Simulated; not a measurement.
# Bilayer GeSe: surface electronic structure

How far below the vacuum do the levels of bilayer GeSe lie, and where along the normal do they sit?

Main program and level: unnamed code; DFT, PBEsol, plane-wave PAW, default files, scalar-relativistic.

## Step 1: Starting point

The cell holds 8 atoms: 4 Ge and 4 Se. Cell: a = 3.820 Å, b = 4.380 Å, c = 23.179 Å, α = 90.0°, β = 90.0°, γ = 90.0°. It derives from GeSe. How the cell was made: sheets cut from a layered crystal; 2 sheets; fields of 0 to 0.4 V/Å follow. Regions: L1, 2 atoms (1 Se and 1 Ge); L2, 2 atoms (1 Ge and 1 Se); L3, 2 atoms (1 Se and 1 Ge); rest, 2 atoms (1 Se and 1 Ge). Vacuum lies along c.

## Step 2: Relaxation

The cut or typed positions aren't at rest, and spectra shift with geometry, so the relaxation comes first. A dispersion term is on, which sets the spacing of the sheets.

File input.yaml:

```yaml
crystal:
  lattice:
    - [3.82, 0.0, 0.0]
    - [0.0, 4.38, 0.0]
    - [0.0, 0.0, 23.17882]
  atoms:
    - { symbol: Ge, position: [0.25, 0.106, 0.67642874] }
    - { symbol: Se, position: [0.75, 0.497, 0.663859938] }
    - { symbol: Se, position: [0.25, 0.997, 0.568895656] }
    - { symbol: Ge, position: [0.75, 0.606, 0.556326854] }
    - { symbol: Ge, position: [0.25, 0.394, 0.443673146] }
    - { symbol: Se, position: [0.75, 0.003, 0.431104344] }
    - { symbol: Se, position: [0.25, 0.503, 0.336140062] }
    - { symbol: Ge, position: [0.75, 0.894, 0.32357126] }
kpoints:
  mp_grid: { grid: [6, 6, 1] }
scf:
  occupations: { method: fermi_dirac, width: 0.02 }
  n_extra_bands: 8
hamiltonian:
  xc: pbesol
  pseudopotentials: { kind: paw }
  dispersion: d3bj
output:
  forces: true
  write_potential: true
  volumetric_format: []
relax:
  f_tol: 0.03
  max_steps: 45
```

Command:

```bash
> dft run input.yaml --threads 4 --pin off --max-ram 11264MiB --backend cpu --events-out ev --progress --plain --runs-dir out
```

Numbers of over 12 decimals in the logs are rounded to 6 here.

What it wrote:

```text
scf.n_extra_bands = 8 over 60 filled bands (N_el = 120.0): the run solves 68 bands
Engine: dft, x86_64-unknown-linux-gnu
Pseudopotentials: kind: paw
Pseudopotential: Ge, paw, valence charge 14, recommended cutoff 420 eV (normal), Ge.paw
Pseudopotential: Se, paw, valence charge 16, recommended cutoff 420 eV (normal), Se.paw
Functional definition: PBEsol
  exchange = pbesol_x
  correlation = pbesol_c
Crystal: 8 atoms, lattice volume = 387.819 Å³
Basis set: ecut = 420 eV, 7615 PW (Γ), exchange–correlation on 54×60×320 points (8 copies of the dense FFT grid, shifted against one another)
Bands: 68, of which v1, the nominal top of the filled ones, is band 60 counted from 1 (59 counted from 0)
Symmetry: 4 space group operations
Space group: P21/m (ITA 11), of the structure as read, at distance tolerance 7.3e-5 Å
k-points: 16 of 36
Non-local potential: Ge, projectors of the file, l = 0: 2, l = 1: 2, l = 2: 3, l = 3: 1
Non-local potential: Se, projectors of the file, l = 0: 2, l = 1: 2, l = 2: 3, l = 3: 1
PAW form: soft (Blöchl's): semilocal exchange-correlation on the pseudo side does not see the compensation charge
PAW frozen core: Ge, regenerated for the run's functional, and the local potential with it (the file was generated under x = pbe(κ = 0.804, μ = 0.219515), c = pbe(β = 0.066725))
PAW frozen core: Se, regenerated for the run's functional, and the local potential with it (the file was generated under x = pbe(κ = 0.804, μ = 0.219515), c = pbe(β = 0.066725))
PAW one-centre angular grid: Ge, 590 points (default); XC on 64 Gauss nodes
PAW one-centre angular grid: Se, 590 points (default); XC on 64 Gauss nodes
Initial density: superposition of atomic densities (neutral atoms: chi_scale 0, normalization atom), corrected by the library's trained network
Initial wavefunctions: pseudopotential atomic-orbital guess
Functional: x = pbesol(κ = 0.804, μ = 0.123457), c = pbesol(β = 0.046)
SCF iter   1: F=—  HF=-38714.288959 eV  |F-HF|=—  |Δ(HF+E_count)|=         —  Δρ=1.79e-3  dr2=2.32e-2  ethr=1.77e-3  ⟨swp⟩=7.0  Hψ=4087  notcnv=0
preconditioner: auto → Resta (q_TF=auto, 2.244 Å⁻¹)  ε∞=3.0  [insulator: Δε(μ)=0.945 eV  Ē_g=8.461 eV  σ=0.020 eV  W_gap=1.00  n_scr=76 (ndim 8)  ℏωp=11.9 eV  f_vac=0.512  D(μ)=0.00/eV (n_scr^D=0)  ε∞_Penn≈3.0  vacuum switching on, ρ_ref=5.2e-3 e/Å³]
SCF iter   2: F=—  HF=-38714.282006 eV  |F-HF|=—  |Δ(HF+E_count)|=   6.95e-3  Δρ=7.94e-4  dr2=5.88e-3  ethr=1.93e-5  ⟨swp⟩=2.8  Hψ=2310  notcnv=0  defer=45
SCF iter   3: F=—  HF=-38714.281835 eV  |F-HF|=—  |Δ(HF+E_count)|=   1.72e-4  Δρ=4.67e-4  dr2=2.19e-3  ethr=4.90e-6  ⟨swp⟩=2.0  Hψ=1289  notcnv=0  defer=45
SCF iter   4: F=—  HF=-38714.282023 eV  |F-HF|=—  |Δ(HF+E_count)|=   1.88e-4  Δρ=1.76e-4  dr2=3.38e-4  ethr=1.82e-6  ⟨swp⟩=2.0  Hψ=1229  notcnv=0  defer=45
SCF iter   5: F=—  HF=-38714.282189 eV  |F-HF|=—  |Δ(HF+E_count)|=   1.66e-4  Δρ=4.93e-5  dr2=1.87e-5  ethr=2.82e-7  ⟨swp⟩=2.0  Hψ=1265  notcnv=0  defer=45
SCF iter   6: F=-38714.282207 eV  HF=-38714.282207 eV  |F-HF|=6.84e-7  |Δ(HF+E_count)|=   1.80e-5  Δρ=2.02e-5  dr2=2.35e-6  ethr=1.56e-8  ⟨swp⟩=10.6  Hψ=10029  notcnv=0
WARN: dispersion: an atom stands within reach of a switch of its C6 between two reference coordination numbers of its element: through that C6 alone, e_disp changes by 0.025 eV or more while the distances to its neighbours run over a stretch of 0.05 Å that contains this geometry (sites counted from 0 in the run's list of atoms or, in a supercell that it derives, in that cell's: here a list of 8) — site 3 (Ge): coordination number 3.424 (about 3.20 to 3.65 with every neighbour 0.05 Å farther or nearer), switch near 3.408 between the references 3.897 (weight 0.53) and 2.919 (weight 0.47), e_disp changing by some 0.03 eV; [rest of the remark cut]
SCF 1 converged in 6 iterations: F = -38714.282207 eV  dr2 = 2.35e-6
  greatest PAW one-centre occupation: 1.000 electrons in one spin orbital (limit 2), on the Se atom at site 5 (counted from 0), in its partial waves of l = 2
relax step   1: F+E_penalty+E_count = -38714.28220740 eV  Δ(F+E_penalty+E_count) = +0.000e0 eV  max|allowed force component| = 2.382e-1 eV/Å  Δτ_max = 0.0000 Å  (6 SCF iters, dr2 threshold 2.25e-5 eV, accepted)
Initial density: handed on by an earlier stage of this run
Initial wavefunctions: those handed on with the density
iter 1 solved again at ethr=5.87e-5 eV; its pass at ethr=3.10e-3 eV (dr2=7.04e-2 eV) is discarded
SCF iter   1: F=—  HF=-38714.308665 eV  |F-HF|=—  |Δ(HF+E_count)|=         —  Δρ=5.39e-3  dr2=6.88e-2  ethr=5.87e-5  ⟨swp⟩=2.0  Hψ=3833  notcnv=0  defer=41
preconditioner: auto → Resta (q_TF=auto, 2.244 Å⁻¹)  ε∞=2.9  [insulator: Δε(μ)=0.943 eV  Ē_g=8.550 eV  σ=0.020 eV  W_gap=1.00  n_scr=76 (ndim 8)  ℏωp=11.9 eV  f_vac=0.525  D(μ)=0.00/eV (n_scr^D=0)  ε∞_Penn≈2.9  vacuum switching on, ρ_ref=5.3e-3 e/Å³]
SCF iter   2: F=—  HF=-38714.299356 eV  |F-HF|=—  |Δ(HF+E_count)|=   9.31e-3  Δρ=2.90e-3  dr2=1.87e-2  ethr=5.73e-5  ⟨swp⟩=2.0  Hψ=1287  notcnv=0  defer=41
SCF iter   3: F=—  HF=-38714.297996 eV  |F-HF|=—  |Δ(HF+E_count)|=   1.36e-3  Δρ=3.36e-4  dr2=9.75e-4  ethr=1.56e-5  ⟨swp⟩=2.0  Hψ=1422  notcnv=0  defer=41
SCF iter   4: F=—  HF=-38714.297752 eV  |F-HF|=—  |Δ(HF+E_count)|=   2.44e-4  Δρ=1.63e-4  dr2=3.75e-4  ethr=8.13e-7  ⟨swp⟩=2.0  Hψ=1710  notcnv=0  defer=41
SCF iter   5: F=—  HF=-38714.297782 eV  |F-HF|=—  |Δ(HF+E_count)|=   2.99e-5  Δρ=6.81e-5  dr2=5.88e-5  ethr=3.13e-7  ⟨swp⟩=2.0  Hψ=1205  notcnv=0  defer=41
SCF iter   6: F=—  HF=-38714.297780 eV  |F-HF|=—  |Δ(HF+E_count)|=   2.31e-6  Δρ=2.49e-5  dr2=5.00e-6  ethr=4.90e-8  ⟨swp⟩=2.0  Hψ=1530  notcnv=0  defer=41
SCF iter   7: F=-38714.297781 eV  HF=-38714.297781 eV  |F-HF|=2.11e-7  |Δ(HF+E_count)|=   1.16e-6  Δρ=7.41e-6  dr2=6.47e-7  ethr=2.95e-9  ⟨swp⟩=10.1  Hψ=9494  notcnv=0
WARN: dispersion: an atom stands within reach of a switch of its C6 between two reference coordination numbers of its element: through that C6 alone, e_disp changes by 0.025 eV or more while the distances to its neighbours run over a stretch of 0.05 Å that contains this geometry (sites counted from 0 in the run's list of atoms or, in a supercell that it derives, in that cell's: here a list of 8) — site 3 (Ge): coordination number 3.675 (about 3.40 to 3.95 with every neighbour 0.05 Å farther or nearer), switch near 3.408 between the references 3.897 (weight 0.89) and 2.919 (weight 0.11), e_disp changing by some 0.03 eV; [rest of the remark cut]
SCF 2 converged in 7 iterations: F = -38714.297781 eV  dr2 = 6.47e-7
relax step   2: F+E_penalty+E_count = -38714.29778127 eV  Δ(F+E_penalty+E_count) = -1.557e-2 eV  max|allowed force component| = 1.774e-1 eV/Å  Δτ_max = 0.1917 Å  (7 SCF iters, dr2 threshold 3.55e-6 eV, accepted)
SCF iter   1: F=—  HF=-38714.324936 eV  |F-HF|=—  |Δ(HF+E_count)|=         —  Δρ=2.96e-3  dr2=2.12e-2  ethr=1.69e-4  ⟨swp⟩=4.8  Hψ=2560  notcnv=0  defer=41
preconditioner: auto → Resta (q_TF=auto, 2.244 Å⁻¹)  ε∞=3.0  [insulator: Δε(μ)=1.022 eV  Ē_g=8.521 eV  σ=0.020 eV  W_gap=1.00  n_scr=76 (ndim 8)  ℏωp=11.9 eV  f_vac=0.517  D(μ)=0.00/eV (n_scr^D=0)  ε∞_Penn≈3.0  vacuum switching on, ρ_ref=5.3e-3 e/Å³]
SCF iter   2: F=—  HF=-38714.322254 eV  |F-HF|=—  |Δ(HF+E_count)|=   2.68e-3  Δρ=1.54e-3  dr2=5.93e-3  ethr=1.77e-5  ⟨swp⟩=2.0  Hψ=1379  notcnv=0  defer=43
SCF iter   3: F=—  HF=-38714.322257 eV  |F-HF|=—  |Δ(HF+E_count)|=   2.53e-6  Δρ=5.86e-4  dr2=7.02e-3  ethr=4.94e-6  ⟨swp⟩=2.0  Hψ=1370  notcnv=0  defer=43
SCF iter   4: F=—  HF=-38714.321560 eV  |F-HF|=—  |Δ(HF+E_count)|=   6.96e-4  Δρ=1.04e-4  dr2=4.59e-5  ethr=4.94e-6  ⟨swp⟩=2.0  Hψ=1278  notcnv=0  defer=43
SCF iter   5: F=—  HF=-38714.321469 eV  |F-HF|=—  |Δ(HF+E_count)|=   9.13e-5  Δρ=4.27e-5  dr2=7.89e-6  ethr=3.82e-8  ⟨swp⟩=2.6  Hψ=2057  notcnv=0  defer=43
SCF iter   6: F=-38714.321472 eV  HF=-38714.321471 eV  |F-HF|=2.32e-7  |Δ(HF+E_count)|=   2.22e-6  Δρ=9.20e-6  dr2=9.34e-7  ethr=1.64e-9  ⟨swp⟩=10.0  Hψ=9454  notcnv=0
WARN: dispersion: an atom stands within reach of a switch of its C6 between two reference coordination numbers of its element: through that C6 alone, e_disp changes by 0.025 eV or more while the distances to its neighbours run over a stretch of 0.05 Å that contains this geometry (sites counted from 0 in the run's list of atoms or, in a supercell that it derives, in that cell's: here a list of 8) — site 3 (Ge): coordination number 3.491 (about 3.25 to 3.73 with every neighbour 0.05 Å farther or nearer), switch near 3.408 between the references 3.897 (weight 0.66) and 2.919 (weight 0.34), e_disp changing by some 0.03 eV; [rest of the remark cut]
SCF 3 converged in 6 iterations: F = -38714.321472 eV  dr2 = 9.34e-7
relax step   3: F+E_penalty+E_count = -38714.32147159 eV  Δ(F+E_penalty+E_count) = -2.369e-2 eV  max|allowed force component| = 5.545e-2 eV/Å  Δτ_max = 0.0835 Å  (6 SCF iters, dr2 threshold 1.97e-6 eV, accepted)
[...]
relax step   4: F+E_penalty+E_count = -38714.30942622 eV  Δ(F+E_penalty+E_count) = +1.205e-2 eV  max|allowed force component| = 1.354e-1 eV/Å  Δτ_max = 0.1822 Å  (8 SCF iters, rejected (line search))
[...]
relax step   5: F+E_penalty+E_count = -38714.32926833 eV  Δ(F+E_penalty+E_count) = -7.797e-3 eV  max|allowed force component| = 3.006e-2 eV/Å  Δτ_max = 0.0703 Å  (7 SCF iters, accepted)
SCF iter   1: F=—  HF=-38714.329786 eV  |F-HF|=—  |Δ(HF+E_count)|=         —  Δρ=4.26e-4  dr2=4.54e-4  ethr=3.76e-6  ⟨swp⟩=3.9  Hψ=2693  notcnv=0  defer=42
preconditioner: auto → Resta (q_TF=auto, 2.244 Å⁻¹)  ε∞=3.0  [insulator: Δε(μ)=0.980 eV  Ē_g=8.519 eV  σ=0.020 eV  W_gap=1.00  n_scr=76 (ndim 8)  ℏωp=11.9 eV  f_vac=0.515  D(μ)=0.00/eV (n_scr^D=0)  ε∞_Penn≈3.0  vacuum switching on, ρ_ref=5.3e-3 e/Å³]
SCF iter   2: F=—  HF=-38714.329735 eV  |F-HF|=—  |Δ(HF+E_count)|=   5.01e-5  Δρ=2.29e-4  dr2=1.29e-4  ethr=3.78e-7  ⟨swp⟩=1.0  Hψ=1280  notcnv=0  defer=42
SCF iter   3: F=—  HF=-38714.329745 eV  |F-HF|=—  |Δ(HF+E_count)|=   9.80e-6  Δρ=6.65e-5  dr2=1.64e-4  ethr=1.08e-7  ⟨swp⟩=2.0  Hψ=1257  notcnv=0  defer=42
SCF iter   4: F=—  HF=-38714.329724 eV  |F-HF|=—  |Δ(HF+E_count)|=   2.16e-5  Δρ=1.60e-5  dr2=9.39e-7  ethr=1.08e-7  ⟨swp⟩=2.0  Hψ=1195  notcnv=0  defer=42
SCF iter   5: F=—  HF=-38714.329605 eV  |F-HF|=—  |Δ(HF+E_count)|=   1.19e-4  Δρ=5.64e-6  dr2=8.54e-8  ethr=8.33e-11  ⟨swp⟩=7.7  Hψ=7656  notcnv=0
SCF iter   6: F=-38714.329605 eV  HF=-38714.329605 eV  |F-HF|=1.66e-9  |Δ(HF+E_count)|=   2.94e-8  Δρ=1.31e-6  dr2=6.55e-9  ethr=7.12e-11  ⟨swp⟩=6.1  Hψ=6862  notcnv=0
WARN: dispersion: an atom stands within reach of a switch of its C6 between two reference coordination numbers of its element: through that C6 alone, e_disp changes by 0.025 eV or more while the distances to its neighbours run over a stretch of 0.05 Å that contains this geometry (sites counted from 0 in the run's list of atoms or, in a supercell that it derives, in that cell's: here a list of 8) — site 3 (Ge): coordination number 3.420 (about 3.19 to 3.65 with every neighbour 0.05 Å farther or nearer), switch near 3.408 between the references 3.897 (weight 0.52) and 2.919 (weight 0.48), e_disp changing by some 0.03 eV; [rest of the remark cut]
SCF 6 converged in 6 iterations: F = -38714.329605 eV  dr2 = 6.55e-9
relax step   6: F+E_penalty+E_count = -38714.32960454 eV  Δ(F+E_penalty+E_count) = -3.362e-4 eV  max|allowed force component| = 3.910e-3 eV/Å  Δτ_max = 0.0160 Å  (6 SCF iters, accepted)
NSCF: frozen V_eff on 16 k-points
the band table was solved once a step of the walk had ended and its energy, with any forces and stress, was formed, with the checks that follow a solve (4605 applications of the Hamiltonian). They found nothing against the state; the energy, forces and stress were not computed again (output.eigenvalues in the input reference)
SCF converged after 6 iterations
Free energy (F): -38714.329605 eV
Harris-Foulkes:  -38714.329605 eV  (|F-HF|=1.66e-9)
Internal energy: -38714.329605 eV  (E = F + TS)
E sigma→0 (E₀):  -38714.329605 eV
Fermi energy:    2.051500 eV
--- Per-component energies (eV) ---
  E_band       = -2923.413218
  E_kinetic    = 912.185802
  E_local      = -111306.579414  (includes V_loc(G=0)·N_el)
  E_nonlocal   = -706.590891
  E_hartree    = 54586.281381
  E_xc         = -711.680361
  E_vxc        = -648.397853  (∫ρ·V_xc dr)
  E_paw        = -15368.678366  (= ΣΔE_a)
  E_vpaw       = -346.584938  (= ΣTr[D̂ρ^β])
  E_aug_tail   = -0.001215  (compensation charges beyond the density's cutoff)
  E_ewald      = 33875.033152
  E_disp       = -2.005239  (pairwise vdW)
  E_core_change = 7.705547  (= ΣΔE_core)
  E_smearing   = -0.000000  (= −TS)
  E_closure    = 0.000000  (closes the sum)
  Σ components = -38714.329605   (vs F -38714.329605, Δ=0.00e0)
--- Forces (eV/Å), atoms counted from 1 ---
  atom   1  Ge     0.00000000     0.00000816     0.00009679
  atom   2  Se     0.00000000     0.00296566     0.00095438
  atom   3  Se     0.00000000    -0.00391045    -0.00272001
  atom   4  Ge     0.00000000     0.00090147    -0.00270043
  atom   5  Ge     0.00000000    -0.00090147     0.00270043
  atom   6  Se     0.00000000     0.00391045     0.00272001
  atom   7  Se     0.00000000    -0.00296566    -0.00095438
  atom   8  Ge     0.00000000    -0.00000816    -0.00009679
  max |Σ_I F_I| component: 2.44e-19 eV/Å
--- Band table (eV; the first three rows and the last of 16) ---
  k-point 0: bands = [... 56 lower, -0.2587, 0.1075, 0.8628, 1.3331, 2.6922, 4.0510, 4.1782, 4.2583, ... 4 higher]
  k-point 1: bands = [... 56 lower, 0.1334, 0.3261, 0.6406, 1.1416, 2.7556, 4.0361, 4.2251, 4.4086, ... 4 higher]
  k-point 2: bands = [... 56 lower, 0.1544, 0.5600, 1.3204, 1.5620, 2.8835, 3.1940, 3.2808, 3.9022, ... 4 higher]
  k-point 15: bands = [... 56 lower, -0.2586, -0.2586, 0.0420, 0.0420, 4.5440, 4.5440, 4.6522, 4.6522, ... 4 higher]
--- Relaxed structure (6 steps of the walk, 5 accepted, 0 SCFs on fresh bases) ---
  F+E_penalty+E_count = -38714.32960454 eV   max|allowed force component| = 3.910e-3 eV/Å
  atoms:
    - { symbol: Ge, position: [0.25, 0.097203, 0.671509] }
    - { symbol: Se, position: [0.750000, 0.495517, 0.667135] }
    - { symbol: Se, position: [0.25, 0.998662, 0.564758] }
    - { symbol: Ge, position: [0.750000, 0.602670, 0.558837] }
    - { symbol: Ge, position: [0.25, 0.397330, 0.441163] }
    - { symbol: Se, position: [0.750000, 0.00133817, 0.435242] }
    - { symbol: Se, position: [0.25, 0.504483, 0.332865] }
    - { symbol: Ge, position: [0.750000, 0.902797, 0.328491] }
```

Run time: 69 s. Hardware: 4 threads of Intel Xeon at 2.50GHz (Skylake/Cascade Lake), shared host; peak memory 1.1 GiB; 4.1 min of CPU time.

Step by step:

```
step  energy less that of the first step (eV)  largest force component (eV/Å)
   1                                   0.0000                          0.2382
   2                                  -0.0156                          0.1774
   3                                  -0.0393                          0.0554
   4                                  -0.0272                          0.1354
   5                                  -0.0471                          0.0301
   6                                  -0.0474                          0.0039
```

Relaxation step 4 was tried and not accepted.

The run keeps the 4 symmetry operations that it works with, so distortions that break them were not tested.

The atoms that moved most (Å):

```
atom     dx      dy      dz  length
 Ge8  0.000   0.039   0.114   0.120
 Ge1  0.000  -0.039  -0.114   0.120
 Se3  0.000   0.007  -0.096   0.096
 Se6  0.000  -0.007   0.096   0.096
 Se2  0.000  -0.006   0.076   0.076
 Se7  0.000   0.006  -0.076   0.076
 Ge5  0.000   0.015  -0.058   0.060
 Ge4  0.000  -0.015   0.058   0.060
```

This step gave:

```
free energy                                                         : -38714.3296 eV
Fermi energy                                                        : 2.051 eV
symmetry operations                                                 : 4
gap on the k-mesh                                                   : 0.9790 eV
ionisation potential, upper face                                    : 4.676 eV
upper vacuum level less the lowest empty level (Kohn–Sham affinity) : 3.697 eV
ionisation potential, lower face                                    : 4.676 eV
```

The relaxation ends 5.9 meV an atom lower, with a largest force component of 0.0039 eV/Å.

[end of part 1 of 4]

[Logs are printed without paths, hosts, clocks, repeated set-up lines and the standing remarks that a program may print on its own settings, such as how far it seeks lower states.]

[Hosts, paths, dates, database ids (printed as entryN), source tags and the programs' standing remarks are cut or masked in the printed files.]

[Maps of the electrostatic potential energy from the program leave out the sawtooth potential of an applied field or a dipole correction, so their vacuum need not be flat; work functions include it.]
